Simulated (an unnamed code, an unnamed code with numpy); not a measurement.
# GaP: Seebeck coefficient, 600 K against p-type doping, fitted and tested on a withheld row

System: GaP, 1 Ga and 1 P in the cell, space group F-43m. Cell as run: a = 3.854, b = 3.854, c = 3.854 Å, angles 60.0, 60.0, 60.0°, 2 atoms. From the study “Band extrema and thermoelectric coefficients of GaP”.

Method: DFT LDA, scalar-relativistic, plane waves, PAW (unnamed code). Settings shared by all rows: cutoff 420 eV, Gaussian occupations. The valence top is 3-fold degenerate, so holes have several branches whose masses depend on direction. Spin–orbit coupling, left out here, would split a branch off, which lowers the hole density of states and the p-type Seebeck coefficient. At 300 K and 1e18 cm⁻³ the holes give a Lorenz number of 2.22e-8 V²/K², against 1.86e-8 for one parabolic band: non-parabolic or further bands raise it, and so does an edge that the interpolation resolves poorly, so the value is rough. Semilocal functionals usually give gaps that are too small, and light masses that are too light along with them. Spin–orbit coupling is left out, which can shift and split bands of the heavier elements.

Boltzmann transport in rigid bands with a constant relaxation time, without phonon drag. Mean of the diagonal.

The table, with one value held back:

| p-type doping (cm⁻³) | Seebeck coefficient, 600 K (μV/K) |
| --- | --- |
| 1.000e17 | 834.8 |
| 1.000e18 | 636.4 |
| 3.000e18 | 541.9 |
| 1.000e19 | ? |
| 3.000e19 | 344.8 |
| 1.000e20 | 243.9 |
| 3.000e20 | 155.7 |
| 1.000e21 | 78.5 |

Q: What Seebeck coefficient, 600 K should the row at p-type doping = 1.000e19 cm⁻³ hold? Fit a suitable law to the other rows.

**Law.** For a non-degenerate semiconductor the Seebeck coefficient moves by (k/e) ln 10 = 198 μV/K for each decade of carriers, a straight line in log10 n. Only rows with |S| over 200 μV/K (a picked bound, near the onset of degeneracy) and past any maximum of |S| are used. In symbols, S = c0 + c1 log10 n, with Seebeck coefficient, 600 K in μV/K.

**Fit.** Least squares on 5 rows: the means are 18.5908 for log10 n and 520.36 for the value; the sums about the means are Sxx = 5.66383 and Sxy = -1116.39. So c1 = Sxy/Sxx = -197.108 and c0 = 520.36 − c1 × 18.5908 = 4184.76.

| p-type doping (cm⁻³) | log10 n | computed | fit | computed − fit |
| --- | --- | --- | --- | --- |
| 1.000e17 | 17 | 834.8 | 833.92 | 0.88 |
| 1.000e18 | 18 | 636.4 | 636.82 | -0.42 |
| 3.000e18 | 18.477 | 541.9 | 542.80 | -0.90 |
| 3.000e19 | 19.477 | 344.8 | 345.69 | -0.89 |
| 1.000e20 | 20 | 243.9 | 242.60 | 1.30 |

The slope is -197 μV/K a decade, 99 % of the non-degenerate 198.

**Prediction.** At p-type doping = 1.000e19 cm⁻³, log10 n = 19, so the law predicts 439.71 μV/K. The computed value is 438.5 μV/K, 1.21 below the prediction (0.3 % of it). The row lies between fitted rows, so this is an interpolation. The miss is 1.3 times the rms residual of the fit, 0.92.

Wall times in the study that this comes from, which may hold more runs than are used here (unnamed code, LDA, GaP, 2 atoms, cutoff 420 eV), all on 4 threads of Arm Neoverse V2, shared host:

| run | k-mesh | dense mesh | runs | wall time |
| --- | --- | --- | --- | --- |
| SCF | 6×6×6 | – | 1 | 0.4 s |
| SCF | 8×8×8 | – | 1 | 0.64 s |
| SCF, dense-mesh levels and bands, from a saved state | 8×8×8 | 16×16×16 | 1 | 2.2 s |
| SCF and states at listed k-points, from a saved state | 8×8×8 | – | 3 | 0.82 to 2.6 s each |

Each time is that of one step. Some steps read the files of earlier runs, which need not all be listed here.

[Hosts, paths, dates, database ids (printed as entryN), source tags and the programs' standing remarks are cut or masked in the printed files.]
